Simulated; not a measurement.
## Cr_C (+1) in a 128-atom cell of C (Fd-3m)

One charge state (+1) of a substitutional impurity in C (Fd-3m), run in a cell of 128 host atoms with 1 C taken out and 1 Cr put in.

Method: plane-wave PAW DFT, PBEsol; relaxation and single points of a defect supercell at fixed charge in a uniform background.

## Step 1: Set-up

The cell holds 128 atoms: 127 C and 1 Cr. Cell: a = 10.052 Å, b = 10.052 Å, c = 10.052 Å, α = 60.0°, β = 60.0°, γ = 60.0°. It derives from C (space group Fd-3m). Nearest the centre at fractional (0.500, 0.500, 0.500): Cr85 at 0.00 Å, C86 at 1.54 Å, C54 at 1.54 Å, C78 at 1.54 Å, C84 at 1.54 Å, C53 at 2.51 Å, C55 at 2.51 Å, C83 at 2.51 Å. The cell carries charge +1.

The host's dielectric constants go in as inputs: 5.87 for the electrons alone, 5.87 with the ions, from a response run on this crystal (DFPT, PBEsol) at that run's own cell.

The cell's shortest repeat is 10.1 Å.

Spin is on, and the cell's moment is fixed at 1 μB.

## Step 2: Relaxation, PBEsol

Each atom starts 0.05 Å or so off its site in a random direction: a symmetric start keeps its symmetry, and would miss off-centre moves and Jahn–Teller distortions. Forces are taken at one point at (¼, ¼, ¼). The cell holds 1 electron fewer than the neutral one, with a uniform background that keeps it neutral on the whole. The electron count is odd, so at least one spin is unpaired; this run locks the moment at 1 μB.

File qp1_M1.relax/input.yaml:

```yaml
crystal:
  lattice:
    - [0.0, 1.77688093, 1.77688093]
    - [1.77688093, 0.0, 1.77688093]
    - [1.77688093, 1.77688093, 0.0]
  atoms:
    - { symbol: C, position: [0.0, 0.0, 0.0] }
    - { symbol: C, position: [0.25, 0.25, 0.25] }
  supercell: [4, 4, 4]
  defects: [{ substitution: { at: 84, symbol: Cr } }]
total_charge: 1
basis:
  ecutwfc: 420
  xc_grid: 2
hamiltonian:
  xc: pbesol
  pseudopotentials: { kind: paw, paw: { folder: soft_1 }, xc_functional: pbe }
kpoints:
  mp_grid: { grid: [1, 1, 1], shift: [0.25, 0.25, 0.25] }
magnetization:
  spin_polarized: true
  initial_magnetization: 1
  spin_locking: { lock_magnetization: hard }
scf:
  occupations: { method: fixed }
  max_iter: 80
output:
  forces: true
  charged_corrections: { epsilon: 5.87, static_epsilon: 5.87 }
relax:
  f_tol: 0.02
  max_steps: 80
  random_displacement: { amplitude: 0.05, seed: 3789 }
checkpoint:
  write: "../qp1_M1.relax.run"
  compress: false
  write_wavefunctions: true
  write_every: 100000
```

On the command line:

```console
dft run input.yaml --threads 4 --pin off --max-ram 7536MiB --backend cpu --events-out ev --progress --plain --runs-dir out
```

Numbers of over 12 decimals in the logs are rounded to 6 here.

The program printed:

```text
[... repeated set-up lines and file paths are left out, and long positions are rounded to six places ...]
Engine: dft, aarch64-unknown-linux-gnu
Pseudopotentials: kind: paw
Pseudopotential: C, paw, valence charge 4, recommended cutoff 420 eV (normal), soft_1/C.paw
Pseudopotential: Cr, paw, valence charge 14, recommended cutoff 420 eV (normal), soft_1/Cr.paw
Functional definition: PBEsol
  exchange = pbesol_x
  correlation = pbesol_c
Crystal: 128 atoms, lattice volume = 718.100 Å³
Basis set: ecut = 420 eV, 14163 PW (Γ), exchange–correlation on 144×144×144 points (8 copies of the dense FFT grid, shifted against one another)
Bands: 389, of which v1, the nominal top of the filled ones, is band 261 counted from 1 (260 counted from 0)
Symmetry: 1 space group operations
k-points: 1
Non-local potential: C, projectors of the file, l = 0: 2, l = 1: 2, l = 2: 1
Non-local potential: Cr, projectors of the file, l = 0: 3, l = 1: 2, l = 2: 3, l = 3: 1
PAW form: soft (Blöchl's): semilocal exchange-correlation on the pseudo side does not see the compensation charge
PAW frozen core: C, regenerated for the run's functional, and the local potential with it (the file was generated under x = pbe(κ = 0.804, μ = 0.219515), c = pbe(β = 0.066725))
PAW frozen core: Cr, regenerated for the run's functional, and the local potential with it (the file was generated under x = pbe(κ = 0.804, μ = 0.219515), c = pbe(β = 0.066725))
PAW one-centre angular grid: C, 110 points (default); XC on 64 Gauss nodes
PAW one-centre angular grid: Cr, 590 points (default); XC on 64 Gauss nodes
Initial density: superposition of atomic densities (chi_scale 0.1, normalization cell, long waves kept (reshape's long-wave potential 0.37 eV rms))
Starting moments: Σ|m| = 1 μB on 128 of 128 sites
Initial wavefunctions: pseudopotential atomic-orbital guess
Functional: x = pbesol(κ = 0.804, μ = 0.123457), c = pbesol(β = 0.046)
SCF iter   1: F=—  HF=-34718.151739 eV  |F-HF|=—  |Δ(HF+E_count)|=         —  Δρ=7.96e-2 (↑7.96e-2 ↓7.91e-2)  dr2=2.20e2  dr2_m=1.12e-2  M=1.000 μB ∫|m|=1.001 μB  β_m=0.30  ethr=3.10e-3  ⟨swp⟩=4.0  Hψ=2620  notcnv=0  defer=248
preconditioner: auto → Resta (q_TF=auto, 2.586 Å⁻¹)  ε∞=4.4  [insulator: Δε(μ)=0.140 eV  Ē_g=17.020 eV  n_scr=180 (ndim 8)  ℏωp=31.4 eV  f_vac=0.000  ε∞_Penn≈4.4]
spin=Collinear: Resta preconditioning applied to the charge; magnetization (m = ρ↑ − ρ↓) channel mixes plain (no charge-response kernel on spin).
SCF iter   2: F=—  HF=-34690.043102 eV  |F-HF|=—  |Δ(HF+E_count)|=    2.81e1  Δρ=6.17e-2 (↑5.68e-2 ↓6.17e-2)  dr2=7.36e1  dr2_m=3.27e-1  M=1.000 μB ∫|m|=1.024 μB  β_m=0.36  ethr=3.10e-3  ⟨swp⟩=4.0  Hψ=1336  notcnv=0  defer=252
SCF iter   3: F=—  HF=-34675.766182 eV  |F-HF|=—  |Δ(HF+E_count)|=    1.43e1  Δρ=4.12e-2 (↑4.12e-2 ↓3.75e-2)  dr2=4.76e1  dr2_m=2.12e-1  M=1.000 μB ∫|m|=1.040 μB  β_m=0.38  ethr=3.10e-3  ⟨swp⟩=3.0  Hψ=1331  notcnv=0  defer=252
SCF iter   4: F=—  HF=-34666.946690 eV  |F-HF|=—  |Δ(HF+E_count)|=    8.82e0  Δρ=1.64e-2 (↑1.53e-2 ↓1.64e-2)  dr2=9.26e0  dr2_m=9.44e-3  M=1.000 μB ∫|m|=1.125 μB  β_m=0.43  ethr=3.10e-3  ⟨swp⟩=3.0  Hψ=1600  notcnv=0  defer=248
SCF iter   5: F=—  HF=-34665.573105 eV  |F-HF|=—  |Δ(HF+E_count)|=    1.37e0  Δρ=8.46e-3 (↑7.66e-3 ↓8.46e-3)  dr2=2.85e0  dr2_m=3.24e-3  M=1.000 μB ∫|m|=1.136 μB  β_m=0.57  ethr=1.78e-3  ⟨swp⟩=3.0  Hψ=687  notcnv=0  defer=252
SCF iter   6: F=—  HF=-34665.247327 eV  |F-HF|=—  |Δ(HF+E_count)|=   3.26e-1  Δρ=1.31e-2 (↑1.31e-2 ↓1.90e-3)  dr2=1.38e0  dr2_m=3.42e-1  M=1.000 μB ∫|m|=2.286 μB  β_m=0.78  ethr=5.47e-4  ⟨swp⟩=2.5  Hψ=1320  notcnv=0  defer=253
SCF iter   7: F=—  HF=-34665.312760 eV  |F-HF|=—  |Δ(HF+E_count)|=   6.54e-2  Δρ=1.09e-2 (↑1.09e-2 ↓7.14e-4)  dr2=9.20e-1  dr2_m=2.04e-1  M=1.000 μB ∫|m|=2.228 μB  β_m=0.89  ethr=2.64e-4  ⟨swp⟩=2.5  Hψ=666  notcnv=0  defer=253
SCF iter   8: F=—  HF=-34665.335170 eV  |F-HF|=—  |Δ(HF+E_count)|=   2.24e-2  Δρ=1.10e-2 (↑1.10e-2 ↓4.66e-4)  dr2=1.56e0  dr2_m=2.03e-1  M=1.000 μB ∫|m|=2.497 μB  β_m=0.78  ethr=1.77e-4  ⟨swp⟩=2.5  Hψ=793  notcnv=0  defer=253
SCF iter   9: F=—  HF=-34665.321343 eV  |F-HF|=—  |Δ(HF+E_count)|=   1.38e-2  Δρ=7.69e-3 (↑7.69e-3 ↓5.47e-4)  dr2=5.77e-1  dr2_m=8.62e-2  M=1.000 μB ∫|m|=2.191 μB  β_m=0.56  ethr=1.77e-4  ⟨swp⟩=2.0  Hψ=532  notcnv=0  defer=253
SCF iter  10: F=—  HF=-34665.292194 eV  |F-HF|=—  |Δ(HF+E_count)|=   2.91e-2  Δρ=5.56e-3 (↑5.56e-3 ↓3.40e-4)  dr2=9.62e-2  dr2_m=4.62e-2  M=1.000 μB ∫|m|=1.792 μB  β_m=0.70  ethr=1.11e-4  ⟨swp⟩=3.0  Hψ=796  notcnv=0  defer=253
SCF iter  11: F=—  HF=-34665.286593 eV  |F-HF|=—  |Δ(HF+E_count)|=   5.60e-3  Δρ=7.60e-3 (↑7.60e-3 ↓5.83e-4)  dr2=7.45e-1  dr2_m=1.07e-1  M=1.000 μB ∫|m|=2.302 μB  β_m=0.21  ethr=1.85e-5  ⟨swp⟩=3.5  Hψ=1058  notcnv=0  defer=253  recentre
SCF iter  12: F=—  HF=-34665.283236 eV  |F-HF|=—  |Δ(HF+E_count)|=   3.36e-3  Δρ=4.37e-3 (↑4.37e-3 ↓4.70e-4)  dr2=1.56e-1  dr2_m=2.78e-2  M=1.000 μB ∫|m|=1.543 μB  β_m=0.75  ethr=1.85e-5  ⟨swp⟩=3.0  Hψ=1187  notcnv=0  defer=253
SCF iter  13: F=—  HF=-34665.279379 eV  |F-HF|=—  |Δ(HF+E_count)|=   3.86e-3  Δρ=6.31e-3 (↑6.31e-3 ↓1.80e-4)  dr2=1.09e-1  dr2_m=6.51e-2  M=1.000 μB ∫|m|=1.725 μB  β_m=0.63  ethr=1.85e-5  ⟨swp⟩=3.5  Hψ=1059  notcnv=0  defer=253
SCF iter  14: F=—  HF=-34665.274505 eV  |F-HF|=—  |Δ(HF+E_count)|=   4.87e-3  Δρ=1.43e-3 (↑1.43e-3 ↓1.12e-4)  dr2=2.15e-2  dr2_m=3.66e-3  M=1.000 μB ∫|m|=1.878 μB  β_m=0.55  ethr=1.85e-5  ⟨swp⟩=2.5  Hψ=1056  notcnv=0  defer=253
SCF iter  15: F=—  HF=-34665.274759 eV  |F-HF|=—  |Δ(HF+E_count)|=   2.54e-4  Δρ=1.48e-3 (↑1.48e-3 ↓6.16e-5)  dr2=2.29e-2  dr2_m=3.75e-3  M=1.000 μB ∫|m|=1.884 μB  β_m=0.59  ethr=4.12e-6  ⟨swp⟩=2.5  Hψ=793  notcnv=0  defer=253
SCF iter  16: F=—  HF=-34665.274039 eV  |F-HF|=—  |Δ(HF+E_count)|=   7.19e-4  Δρ=5.15e-4 (↑5.15e-4 ↓2.33e-5)  dr2=2.13e-3  dr2_m=4.35e-4  M=1.000 μB ∫|m|=1.818 μB  β_m=0.52  ethr=4.12e-6  ⟨swp⟩=2.5  Hψ=793  notcnv=0  defer=253
SCF iter  17: F=—  HF=-34665.273282 eV  |F-HF|=—  |Δ(HF+E_count)|=   7.57e-4  Δρ=1.89e-4 (↑1.89e-4 ↓1.63e-5)  dr2=1.03e-4  dr2_m=6.07e-5  M=1.000 μB ∫|m|=1.788 μB  β_m=0.76  ethr=4.10e-7  ⟨swp⟩=1.0  Hψ=786  notcnv=0  defer=250
SCF iter  18: F=—  HF=-34665.273291 eV  |F-HF|=—  |Δ(HF+E_count)|=   9.01e-6  Δρ=2.34e-4 (↑2.34e-4 ↓6.13e-6)  dr2=3.00e-4  dr2_m=9.16e-5  M=1.000 μB ∫|m|=1.799 μB  β_m=0.76  ethr=1.98e-8  ⟨swp⟩=2.0  Hψ=1050  notcnv=0  defer=253
SCF iter  19: F=—  HF=-34665.273281 eV  |F-HF|=—  |Δ(HF+E_count)|=   1.06e-5  Δρ=5.04e-5 (↑5.04e-5 ↓2.45e-6)  dr2=1.06e-5  dr2_m=4.44e-6  M=1.000 μB ∫|m|=1.791 μB  β_m=0.81  ethr=1.98e-8  ⟨swp⟩=2.0  Hψ=1045  notcnv=0  defer=251
[...]
relax step   4: F+E_penalty+E_count = -34678.28092558 eV  Δ(F+E_penalty+E_count) = +2.467e-2 eV  max|allowed force component| = 7.640e-1 eV/Å  Δτ_max = 0.0979 Å  (26 SCF iters, dr2 threshold 3.93e-6 eV, rejected (line search))
relax step   5: F+E_penalty+E_count = -34678.32826571 eV  Δ(F+E_penalty+E_count) = -2.267e-2 eV  max|allowed force component| = 9.229e-2 eV/Å  Δτ_max = 0.0487 Å  (21 SCF iters, accepted)
relax step   6: F+E_penalty+E_count = -34678.32590860 eV  Δ(F+E_penalty+E_count) = +2.357e-3 eV  max|allowed force component| = 1.703e-1 eV/Å  Δτ_max = 0.0464 Å  (17 SCF iters, dr2 threshold 5.32e-7 eV, rejected (line search))
relax step   7: F+E_penalty+E_count = -34678.33064330 eV  Δ(F+E_penalty+E_count) = -2.378e-3 eV  max|allowed force component| = 3.002e-2 eV/Å  Δτ_max = 0.0205 Å  (16 SCF iters, accepted)
relax step   8: F+E_penalty+E_count = -34678.33089674 eV  Δ(F+E_penalty+E_count) = -2.534e-4 eV  max|allowed force component| = 4.061e-2 eV/Å  Δτ_max = 0.0036 Å  (16 SCF iters, accepted)
relax step   9: F+E_penalty+E_count = -34678.33257451 eV  Δ(F+E_penalty+E_count) = -1.678e-3 eV  max|allowed force component| = 1.256e-1 eV/Å  Δτ_max = 0.0106 Å  (18 SCF iters, accepted)
relax step  10: F+E_penalty+E_count = -34678.32602035 eV  Δ(F+E_penalty+E_count) = +6.554e-3 eV  max|allowed force component| = 1.689e-1 eV/Å  Δτ_max = 0.0258 Å  (11 SCF iters, dr2 threshold 1.58e-5 eV, rejected (line search))
relax step  11: F+E_penalty+E_count = -34678.33464685 eV  Δ(F+E_penalty+E_count) = -2.072e-3 eV  max|allowed force component| = 5.640e-2 eV/Å  Δτ_max = 0.0085 Å  (16 SCF iters, accepted)
relax step  12: F+E_penalty+E_count = -34678.33469556 eV  Δ(F+E_penalty+E_count) = -4.872e-5 eV  max|allowed force component| = 7.107e-2 eV/Å  Δτ_max = 0.0045 Å  (10 SCF iters, dr2 threshold 6.41e-7 eV, accepted)
relax step  13: F+E_penalty+E_count = -34678.33524949 eV  Δ(F+E_penalty+E_count) = -5.539e-4 eV  max|allowed force component| = 1.564e-2 eV/Å  Δτ_max = 0.0030 Å  (8 SCF iters, dr2 threshold 1.02e-6 eV, accepted)
iter 1 solved again at ethr=2.30e-11 eV; its pass at ethr=3.10e-3 eV (dr2=1.20e-7 eV) is discarded
SCF iter   1: F=—  HF=-34678.335250 eV  |F-HF|=—  |Δ(HF+E_count)|=         —  Δρ=3.82e-6 (↑3.82e-6 ↓4.84e-7)  dr2=1.25e-7  dr2_m=2.55e-8  M=1.000 μB ∫|m|=1.640 μB  β_m=0.30  ethr=2.30e-11  ⟨swp⟩=1.0  Hψ=1740  notcnv=0  defer=248
SCF iter   2: F=—  HF=-34678.335250 eV  |F-HF|=—  |Δ(HF+E_count)|=   4.18e-8  Δρ=1.09e-5 (↑1.09e-5 ↓1.74e-6)  dr2=1.78e-6  dr2_m=1.50e-7  M=1.000 μB ∫|m|=1.639 μB  β_m=0.19  ethr=2.30e-11  ⟨swp⟩=2.5  Hψ=1052  notcnv=0  defer=248  recentre
iter 3 did not close the SCF: its close was put off for a magnetic moment that had not settled (scf_convergence_deferred on its scf_iter line)
SCF iter   3: F=-34678.335250 eV  HF=-34678.335250 eV  |F-HF|=1.54e-8  |Δ(HF+E_count)|=   4.47e-8  Δρ=1.59e-6 (↑1.59e-6 ↓4.52e-7)  dr2=1.89e-8  dr2_m=5.69e-9  M=1.000 μB ∫|m|=1.639 μB  β_m=0.20  ethr=1.92e-11  ⟨swp⟩=1.5  Hψ=1840  notcnv=0
SCF iter   4: F=-34678.335250 eV  HF=-34678.335250 eV  |F-HF|=9.46e-10  |Δ(HF+E_count)|=  1.16e-10  Δρ=7.81e-7 (↑7.81e-7 ↓4.10e-7)  dr2=2.34e-9  dr2_m=1.96e-9  M=1.000 μB ∫|m|=1.639 μB  ethr=3.63e-12  ⟨swp⟩=1.0  Hψ=1318  notcnv=0
SCF 14 converged in 4 iterations: F = -34678.335250 eV  dr2 = 2.34e-9
relax step  14: F+E_penalty+E_count = -34678.33524960 eV  Δ(F+E_penalty+E_count) = -1.053e-7 eV  max|allowed force component| = 1.563e-2 eV/Å  Δτ_max = 0.0000 Å  (4 SCF iters, accepted)
NSCF: frozen V_eff on 1 k-points
the band table was solved once a step of the walk had ended and its energy, with any forces and stress, was formed, with the checks that follow a solve (3615 applications of the Hamiltonian). They found nothing against the state; [...]
SCF converged after 4 iterations
Magnetization: 1.0000 μB (261.0000 up, 260.0000 down)
Absolute magnetization: 1.6416 μB (∫|ρ↑−ρ↓|, with the PAW one-centre terms)
Spin contamination: 0.1705 ħ² per cell (⟨S²⟩ above its minimum at these occupations)
Per-site moments (μB) at R_I (Å): [(-0.0010952, 0.634060), (-0.00091595, 0.633966), (-0.00112276, 0.633798), [... 125 left out ...]
Free energy (F): -34678.335250 eV
Harris-Foulkes:  -34678.335250 eV  (|F-HF|=9.46e-10)
Internal energy: -34678.335250 eV  (E = F + TS)
E sigma→0 (E₀):  -34678.335250 eV
Fermi energy:    13.512402 (↑ 13.512402, ↓ 13.488714) eV
--- Per-component energies (eV) ---
  E_band       = 2140.120188
  E_kinetic    = 11759.979201
  E_local      = -8685.283773  (includes V_loc(G=0)·N_el)
  E_nonlocal   = 2968.449661
  E_hartree    = 2490.707178
  E_xc         = -6140.338618
  E_vxc        = -7611.725557  (∫ρ·V_xc dr)
  E_paw        = -13400.448034  (= ΣΔE_a)
  E_vpaw       = -1272.715027  (= ΣTr[D̂ρ^β])
  E_aug_tail   = 0.003354  (compensation charges beyond the density's cutoff)
  E_ewald      = -23674.243980
  E_core_change = 2.839762  (= ΣΔE_core)
  E_smearing   = -0.000000  (= −TS)
  E_closure    = -0.000000  (closes the sum)
  E_deformation_potential = 22.095358  (in the stress; not in F)
  Σ components = -34678.335250   (vs F -34678.335250, Δ=0.00e0)
--- Forces (eV/Å), atoms counted from 1 ---
  atom   1  C      0.00004491     0.00038532    -0.00019536
  atom   2  C     -0.00112676    -0.00004276     0.00044500
  [... 50 atoms left out ...]
  atom  53  C      0.00409138    -0.00460798    -0.00563683
  atom  54  C     -0.01377583     0.00337946     0.00337001
  atom  55  C      0.00605094    -0.00171880    -0.00246441
  [... 5 atoms left out ...]
  atom  61  C      0.00333150    -0.00034313     0.00166314
  [... 16 atoms left out ...]
  atom  78  C     -0.00248120    -0.00135584    -0.01337788
  atom  79  C      0.00281904     0.00545611    -0.00362747
  [... 4 atoms left out ...]
  atom  84  C     -0.00040742    -0.01356366     0.00120505
  atom  85  Cr     0.00073672     0.01429586     0.01563178
  atom  86  C      0.00660544    -0.00839679    -0.00327545
  atom  87  C     -0.00013520     0.00492306    -0.00331512
  [... 41 atoms left out ...]
  max |Σ_I F_I| component: 1.80e-5 eV/Å
--- Charged-cell corrections in eV (Makov–Payne, q = +1.000 e, ε = 5.870) ---
  F (periodic)     = -34678.335250  (uncorrected; the corrections below are reported, never added to it)
  E_corr1          = +0.395605  (monopole, q²α_M/2εL)
  F Makov-Payne    = -34677.939645  (F + E_corr1; no measured alignment; for a localised charge, not one spread in a band: unchecked)
  no potential alignment in this run, which stands beside a crystal: run the host's input off dft write-host-input, and read the two finished runs by dft place-levels (neither reads a slab, a wire or a sheet, whose cell leaves a vacuum)
--- Band table (eV) ---
  k-point 0 ↑: bands = ["-57.7516", "-29.6203", "-29.4138", "-29.2048", [... 381 left out ...] "24.5681", "24.6049", "24.6053", "24.6981"]
  k-point 0 ↓: bands = ["-56.6029", "-28.8789", "-28.0854", "-27.9050", [... 381 left out ...] "24.5712", "24.6066", "24.6099", "24.6975"]
--- Relaxed structure (14 steps of the walk, 11 accepted, 0 SCFs on fresh bases) ---
  F+E_penalty+E_count = -34678.33524960 eV   max|allowed force component| = 1.563e-2 eV/Å
  atoms:
    - { symbol: C, position: [0.000182, -0.000564, 0.000229] }
    - { symbol: C, position: [0.062684, 0.061924, 0.062719] }
    [... 50 atoms left out ...]
    - { symbol: C, position: [0.247951, 0.499662, 0.500444] }
    - { symbol: C, position: [0.282761, 0.574385, 0.575168] }
    - { symbol: C, position: [0.245305, 0.500142, 0.755339] }
    [... 5 atoms left out ...]
    - { symbol: C, position: [0.245276, 0.754557, 0.500947] }
    [... 16 atoms left out ...]
    - { symbol: C, position: [0.574373, 0.280183, 0.573557] }
    - { symbol: C, position: [0.500262, 0.245685, 0.753893] }
    [... 4 atoms left out ...]
    - { symbol: C, position: [0.574367, 0.572740, 0.280981] }
    - { symbol: Cr, position: [0.497493, 0.495164, 0.495967] }
    - { symbol: C, position: [0.567019, 0.570408, 0.571227] }
    - { symbol: C, position: [0.499756, 0.499916, 0.753700] }
    [... 41 atoms left out ...]
```

Wall time 11 min (4 threads of Arm Neoverse V1, shared host); peak memory 3.4 GiB.

The steps of the relaxation:

| step | energy less that of the first step (eV) | largest force component (eV/Å) |
| --- | --- | --- |
| 1 | 0.0000 | 11.1202 |
| 2 | -10.2084 | 5.5044 |
| 3 | -13.0323 | 0.2508 |
| 4 | -13.0076 | 0.7640 |
| 5 | -13.0550 | 0.0923 |
| 6 | -13.0526 | 0.1703 |
| 7 | -13.0574 | 0.0300 |
| 8 | -13.0576 | 0.0406 |
| 9 | -13.0593 | 0.1256 |
| 10 | -13.0527 | 0.1689 |
| 11 | -13.0614 | 0.0564 |
| 12 | -13.0614 | 0.0711 |
| 13 | -13.0620 | 0.0156 |
| 14 | -13.0620 | 0.0156 |

Relaxation steps 4, 6, 10 were tried and not accepted.

The atoms that moved most (Å, from the sites as typed, ahead of the random displacement, the mean shift of all atoms taken out):

| atom | dx | dy | dz | length |
| --- | --- | --- | --- | --- |
| C78 | -0.148 | 0.161 | -0.142 | 0.261 |
| C84 | -0.149 | -0.142 | 0.160 | 0.261 |
| C54 | 0.177 | -0.124 | -0.124 | 0.249 |
| C86 | 0.121 | 0.092 | 0.092 | 0.177 |
| Cr85 | -0.060 | -0.049 | -0.049 | 0.092 |
| C61 | 0.042 | -0.029 | 0.002 | 0.051 |
| C55 | 0.042 | 0.002 | -0.029 | 0.051 |
| C83 | -0.038 | -0.029 | 0.012 | 0.049 |

The largest force component ends at 0.0156 eV/Å, within the tolerance of 0.02 eV/Å. The energy fell by 13.06 eV, counted from the randomly displaced start.

Neighbours of Cr85 at the end:

| atom | distance (Å) |
| --- | --- |
| C78 | 1.767 |
| C84 | 1.767 |
| C54 | 1.767 |
| C86 | 1.806 |
| C53 | 2.464 |
| C77 | 2.484 |
| C83 | 2.484 |
| C91 | 2.552 |
| C79 | 2.552 |
| C115 | 2.554 |
| C109 | 2.554 |
| C55 | 2.573 |
| C61 | 2.573 |
| C117 | 2.602 |

(Part 1 of 2 ends here.)

[Logs are printed without paths, hosts, clocks, repeated set-up lines and the standing remarks that a program may print on its own settings, such as how far it seeks lower states.]

[Hosts, paths, dates, database ids (printed as entryN), source tags and the programs' standing remarks are cut or masked in the printed files.]

[A defect's name tells the site on which it was built; relaxed atoms can leave that site.]

[For some hosts the program warned that the k-mesh of the response run may be too coarse for force constants and the static dielectric constant; such warnings are not shown here.]
